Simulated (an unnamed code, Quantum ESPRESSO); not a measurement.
# GaN (F-43m): modes at Γ and the response to a field, part 3 of 3

Wanted: the vibrations of GaN (F-43m) at Γ, by two programs.

Quantum ESPRESSO 7.5; DFT LDA, scalar-relativistic, plane waves, GBRV ultrasoft pseudopotentials.

So far, mean static dielectric tensor (ions relaxed, fixed cell): step 6 (modes with the sum rule) 10.1.

## 10. A second program

The same cell goes through another code, with its own cutoff. The potentials differ. Its k mesh is centred on Γ.

This step: DFT LDA, scalar-relativistic, plane waves, PseudoDojo norm-conserving pseudopotentials (unnamed code).

File input.yaml:

```yaml
crystal:
  lattice:
    - [-2.2284417646, 0.0, 2.2284417646]
    - [0.0, 2.2284417646, 2.2284417646]
    - [-2.2284417646, 2.2284417646, 0.0]
  atoms:
    - { symbol: Ga, position: [0.0, 0.0, 0.0] }
    - { symbol: "N", position: [0.75, 0.75, 0.75] }
kpoints:
  mp_grid: { grid: [12, 12, 12] }
hamiltonian:
  xc: lda
  pseudopotentials: { kind: nc, accuracy: standard }
scf:
  occupations: { method: fixed }
output:
  eigenvalues: true
phonons:
  method: dfpt
  dielectric: true
  rigid_motions: translations
```

Started as:

```bash
> dft run input.yaml --threads 4 --pin off --max-ram 8192MiB --backend cpu --events-out ev --progress --plain --runs-dir out
```

Output:

```text
Engine: dft, aarch64-unknown-linux-gnu
Pseudopotentials: kind: nc
Pseudopotential: Ga, nc, valence charge 13, recommended cutoff 1088.45545 eV (normal), Ga.nc.paw (PseudoDojo's, or run here from an input of PseudoDojo's; its table is named by hamiltonian.pseudopotentials.accuracy)
Pseudopotential: N, nc, valence charge 5, recommended cutoff 1142.878222 eV (normal), N.nc.paw (PseudoDojo's, or run here from an input of PseudoDojo's; its table is named by hamiltonian.pseudopotentials.accuracy)
Functional definition: SPW92
  exchange = slater_x
  correlation = pw_c
Crystal: 2 atoms, lattice volume = 22.133 Å³
Basis set: ecut = 1142.878222 eV, 1917 PW (Γ), exchange–correlation on 72×72×72 points (8 copies of the dense FFT grid, shifted against one another)
Bands: 13, of which v1, the nominal top of the filled ones, is band 9 counted from 1 (8 counted from 0)
Symmetry: 24 space group operations
k-points: 280 of 1728 (irreducible under 4 space group operations, time reversal used)
Non-local potential: Ga, projectors of the file, l = 0: 2, l = 1: 2, l = 2: 2
Non-local potential: N, projectors of the file, l = 0: 2, l = 1: 2
Initial density: superposition of atomic densities (chi_scale 0.1, normalization cell, long waves kept (reshape's long-wave potential 0.00 eV rms))
Initial wavefunctions: pseudopotential atomic-orbital guess
Functional: x = slater, c = lda
SCF iter   1: F=—  HF=-2361.872639 eV  |F-HF|=—  |Δ(HF+E_count)|=         —  Δρ=9.17e-2  dr2=2.07e0  ethr=3.10e-3  ⟨swp⟩=5.5  Hψ=18288  notcnv=0  defer=554
preconditioner: auto → none  [insulator: Δε(μ)=2.832 eV  Ē_g=19.276 eV  n_scr=8 (ndim 8)  ℏωp=33.5 eV  f_vac=0.000  ε∞_Penn≈4.0]
SCF iter   2: F=—  HF=-2361.372881 eV  |F-HF|=—  |Δ(HF+E_count)|=   5.00e-1  Δρ=5.36e-2  dr2=3.99e-1  ethr=3.10e-3  ⟨swp⟩=2.7  Hψ=8292  notcnv=0  defer=537
SCF iter   3: F=—  HF=-2361.265183 eV  |F-HF|=—  |Δ(HF+E_count)|=   1.08e-1  Δρ=1.58e-2  dr2=2.99e-2  ethr=2.22e-3  ⟨swp⟩=2.2  Hψ=5183  notcnv=0  defer=557
SCF iter   4: F=—  HF=-2361.257191 eV  |F-HF|=—  |Δ(HF+E_count)|=   7.99e-3  Δρ=2.82e-3  dr2=6.88e-4  ethr=1.66e-4  ⟨swp⟩=2.1  Hψ=5015  notcnv=0  defer=558
SCF iter   5: F=—  HF=-2361.257063 eV  |F-HF|=—  |Δ(HF+E_count)|=   1.28e-4  Δρ=2.65e-4  dr2=4.07e-6  ethr=3.82e-6  ⟨swp⟩=2.0  Hψ=6476  notcnv=0  defer=558
SCF iter   6: F=—  HF=-2361.257065 eV  |F-HF|=—  |Δ(HF+E_count)|=   1.61e-6  Δρ=8.25e-5  dr2=5.91e-7  ethr=2.26e-8  ⟨swp⟩=2.5  Hψ=6009  notcnv=0  defer=23
SCF iter   7: F=—  HF=-2361.257063 eV  |F-HF|=—  |Δ(HF+E_count)|=   2.00e-6  Δρ=2.01e-5  dr2=3.36e-8  ethr=3.28e-9  ⟨swp⟩=2.1  Hψ=5493  notcnv=0
SCF iter   8: F=—  HF=-2361.257063 eV  |F-HF|=—  |Δ(HF+E_count)|=   1.07e-8  Δρ=1.26e-6  dr2=1.05e-10  ethr=1.87e-10  ⟨swp⟩=2.7  Hψ=5621  notcnv=0
SCF iter   9: F=-2361.257063 eV  HF=-2361.257063 eV  |F-HF|=1.82e-12  |Δ(HF+E_count)|=  3.91e-11  Δρ=9.89e-8  dr2=5.83e-13  ethr=1.00e-12  ⟨swp⟩=7.9  Hψ=21785  notcnv=0
SCF 1 converged in 9 iterations: F = -2361.257063 eV  dr2 = 5.83e-13
NSCF: frozen V_eff on 2 k-points
DFPT response loops at Γ: preconditioner auto → none (the input reference at scf.mixing.eps_inf says where Resta's filter doesn't serve); β = 0.50; Broyden in place of MSR1
── the response to a field inside a basis, on 12×12×12 k-points: an SCF that follows is theirs, and a resumed run solves both again ──
Bands: 10, of which v1, the nominal top of the filled ones, is band 9 counted from 1 (8 counted from 0)
k-points: 182 of 1728 (irreducible under 6 space group operations, time reversal used)
Initial density: handed on by an earlier stage of this run
Initial wavefunctions: pseudopotential atomic-orbital guess (no wavefunctions were taken with the density)
Eigensolver: Dense (182 Hₖ)
SCF iter   1: F=—  HF=-2361.253360 eV  |F-HF|=—  |Δ(HF+E_count)|=         —  Δρ=1.36e-4  dr2=4.41e-7  ethr=1.00e-1
preconditioner: auto → none  [insulator: Δε(μ)=2.208 eV  Ē_g=15.464 eV  n_scr=8 (ndim 8)  ℏωp=33.5 eV  f_vac=0.000  ε∞_Penn≈5.7]
SCF iter   2: F=-2361.253361 eV  HF=-2361.253361 eV  |F-HF|=1.28e-7  |Δ(HF+E_count)|=   3.20e-7  Δρ=6.26e-5  dr2=8.01e-8  ethr=2.45e-9
SCF 1 converged in 2 iterations: F = -2361.253361 eV  dr2 = 8.01e-8
DFPT response loops at Γ: mixed as the last ones told, above
SCF converged after 9 iterations
Free energy (F): -2361.257063 eV
Harris-Foulkes:  -2361.257063 eV  (|F-HF|=1.82e-12)
Internal energy: -2361.257063 eV  (E = F + TS)
E sigma→0 (E₀):  -2361.257063 eV
Fermi energy:    10.771649 eV
--- Per-component energies (eV) ---
  E_band       = 12.077283
  E_kinetic    = 1904.746596
  E_local      = -1529.610231  (includes V_loc(G=0)·N_el)
  E_nonlocal   = -1070.168793
  E_hartree    = 583.580140
  E_xc         = -644.519104
  E_vxc        = -460.050578  (∫ρ·V_xc dr)
  E_ewald      = -1605.285671
  E_smearing   = -0.000000  (= −TS)
  E_closure    = 0.000000  (closes the sum)
  Σ components = -2361.257063   (vs F -2361.257063, Δ=0.00e0)
--- Band table (eV; the first three rows and the last of 280) ---
  k-point 0: bands = [... 5 lower, -2.5673, 10.7716, 10.7716, 10.7716, 12.7638, 21.1408, 21.1408, 21.1408]
  k-point 1: bands = [... 5 lower, -2.5685, 9.9674, 10.6922, 10.6922, 13.3826, 20.7699, 21.2632, 21.2632]
  k-point 2: bands = [... 5 lower, -2.5690, 8.4861, 10.4853, 10.4853, 14.3068, 20.0844, 21.5096, 21.5096]
  k-point 279: bands = [... 5 lower, -0.6489, 4.4255, 7.9284, 7.9284, 14.0730, 17.4696, 22.5276, 24.8759]
--- Phonons (Γ-DFPT): 2 representative perturbations + reference, on 280 of 1728 k-points (Σ response iterations 7) ---
  k mesh reduced under 4 symmetry operations, with k and −k counted as one. Each operation leaves every solved perturbation unchanged. A smaller set is not considered because the run solves the response to a homogeneous field
  ASR residual: 1.325e-4 → 0.000e0 eV/Å²; symmetrization residual: 1.922e-7 eV/Å²
  ASR residual per site (eV/Å²): 2.27e-5 1.32e-4
  Γ frequencies (cm⁻¹): 0.00 0.00 0.00 551.62 551.62 551.62
  ε∞ (high-frequency dielectric tensor):
        5.769426    -0.000000     0.000000
       -0.000000     5.769426    -0.000000
        0.000000    -0.000000     5.769426
  ε⁰ (static dielectric tensor: ions relaxed, cell fixed):
       10.157683     0.000000     0.000000
        0.000000    10.157683    -0.000000
        0.000000    -0.000000    10.157683
  ε⁰ − ε∞ (ionic part):
        4.388257     0.000000     0.000000
        0.000000     4.388257    -0.000000
        0.000000    -0.000000     4.388257
  softest optical mode at Γ: 551.62 cm⁻¹; the repairs (sum rule, projections) moved no ω² at Γ by more than (1.61 cm⁻¹)²
  Born effective charges Z* (e; rows j = field, columns β = displacement):
    site 0:
         2.64677    0.00000    0.00000
         0.00000    2.64677    0.00000
         0.00000   -0.00000    2.64677
    site 1:
        -2.64677   -0.00000   -0.00000
        -0.00000   -2.64677   -0.00000
        -0.00000    0.00000   -2.64677
  Z* charge neutrality: 1.077e-3 e pre-enforcement
  solved inside a basis spanned on kpoints, on 12×12×12 k-points, its susceptibility summed on 16×16×16: ε∞ is read to err by 1.5e-2, Z* by 1.4e-2 e (field_mesh: kpoints solves on kpoints); Z* is corrected for what the basis lacks
  optical modes at Γ without the LO–TO term, one row a degenerate level:
      ω (cm⁻¹)  modes    IR ((D/Å)²/amu)
        551.62      3            41.5696
  optical modes at Γ + LO–TO along q̂ = [1.0000, 0.0000, 0.0000]:
      ω (cm⁻¹)  modes    IR ((D/Å)²/amu)
        551.62      2            27.7130
        731.94      1            13.8565
  optical modes at Γ + LO–TO along q̂ = [0.0000, 1.0000, 0.0000]:
      ω (cm⁻¹)  modes    IR ((D/Å)²/amu)
        551.62      2            27.7130
        731.94      1            13.8565
  optical modes at Γ + LO–TO along q̂ = [0.0000, 0.0000, 1.0000]:
      ω (cm⁻¹)  modes    IR ((D/Å)²/amu)
        551.62      2            27.7130
        731.94      1            13.8565
```

Elapsed: 46 s, on 4 threads of Arm Neoverse V2, shared host; peak memory 1.2 GiB.

Numbers from this step:

| Property | Result |
| --- | --- |
| gap on the k-mesh | 1.992 eV |
| sum-rule residual before enforcement | 1.32e-4 eV/Å² |
| miss of the charge sum rule | 0.001077 e |
| estimated error of the dielectric tensor | 0.01484 |
| estimated error of the Born charges | 0.01445 e |
| highest optical zone-centre mode (no LO-TO term) | 551.6 cm⁻¹ |
| lowest optical zone-centre mode | 551.6 cm⁻¹ |
| mean high-frequency dielectric constant | 5.769 |
| largest Born charge in size (third of the trace) | 2.647 e |
| mean static dielectric constant | 10.16 |
| highest mode moved by the LO-TO term | 731.9 cm⁻¹ |

Transverse modes. Infrared lines, with heights relative to the strongest:

```tsv
position (cm⁻¹)	label	IR intensity ((D/Å)²/amu), degenerate modes summed, relative
552	T2	100
```

## 11. The two compared: QE GBRV and the unnamed code, PseudoDojo

Numbers from this step:

| Quantity | Value |
| --- | --- |
| root-mean-square difference | 2.58 cm⁻¹ |
| largest difference | 2.58 cm⁻¹ |

Frequencies side by side, by row:

```tsv
q (reciprocal lattice)	mode	QE GBRV (cm⁻¹)	unnamed code, PseudoDojo (cm⁻¹)
0 0 0	1	0	0
0 0 0	2	0	0
0 0 0	3	0	0
0 0 0	4	554.2	551.6
0 0 0	5	554.2	551.6
0 0 0	6	554.2	551.6
```

The two runs side by side. Further quantities:

```tsv
quantity	QE GBRV	unnamed code, PseudoDojo
mean ε∞	5.748	5.769
largest Born charge in size (e; the first before, the second after the charge sum rule)	2.644	2.647
```

At the zone centre the largest difference (acoustic modes at Γ apart) is 0.5 % of the highest mode.

## 12. Summary of results

```
space group after relaxation                                           : F-43m
volume per atom                                                        : 11.1 Å³
gap on the k-mesh                                                      : 1.96 eV
highest optical zone-centre mode (no LO-TO term)                       : 554.2 cm⁻¹
highest mode moved by the LO-TO term                                   : 733.8 cm⁻¹
mean high-frequency dielectric constant                                : 5.75
largest Born charge in size (third of the trace)                       : 2.64 e
mean static dielectric constant                                        : 10.1
imaginary optical modes at the zone centre (no q mesh in this session) : none
largest difference from the unnamed code, PseudoDojo                             : 2.58 cm⁻¹
```

**Reading.** At the LDA level the optical modes of GaN (F-43m) at the zone centre (no LO-TO term) lie at 554 cm⁻¹. Along the directions run, the highest mode that the macroscopic field moves lies at 734 cm⁻¹. Lattice motion raises the mean dielectric constant from 5.748 to 10.08. The Born charge of N is -2.638 e against a formal charge of -3, somewhat under it. The Lyddane-Sachs-Teller relation holds: (ωLO/ωTO)² is 1.75 and ε₀/ε∞ is 1.75. QE GBRV and the unnamed code, PseudoDojo differ by 2.6 cm⁻¹ in the root mean square and by 2.6 cm⁻¹ at most, 0.5 % of the highest mode compared (acoustic modes at Γ left out); the two use different potentials, and the cell was not relaxed for the second set. These are harmonic frequencies at zero temperature: anharmonic shifts and linewidths and thermal expansion are left out. The LDA runs differ in the fit of the correlation energy, Perdew-Zunger in some and Perdew-Wang in others. The structure comes from a database and need not be the phase that is stable at ambient conditions.

[Host names and launcher messages were left out of these logs when they were recorded.]

[Logs are printed without paths, hosts, clocks, repeated set-up lines and the standing remarks that a program may print on its own settings, such as how far it seeks lower states.]

[Hosts, paths, dates, database ids (printed as entryN), source tags and the programs' standing remarks are cut or masked in the printed files.]
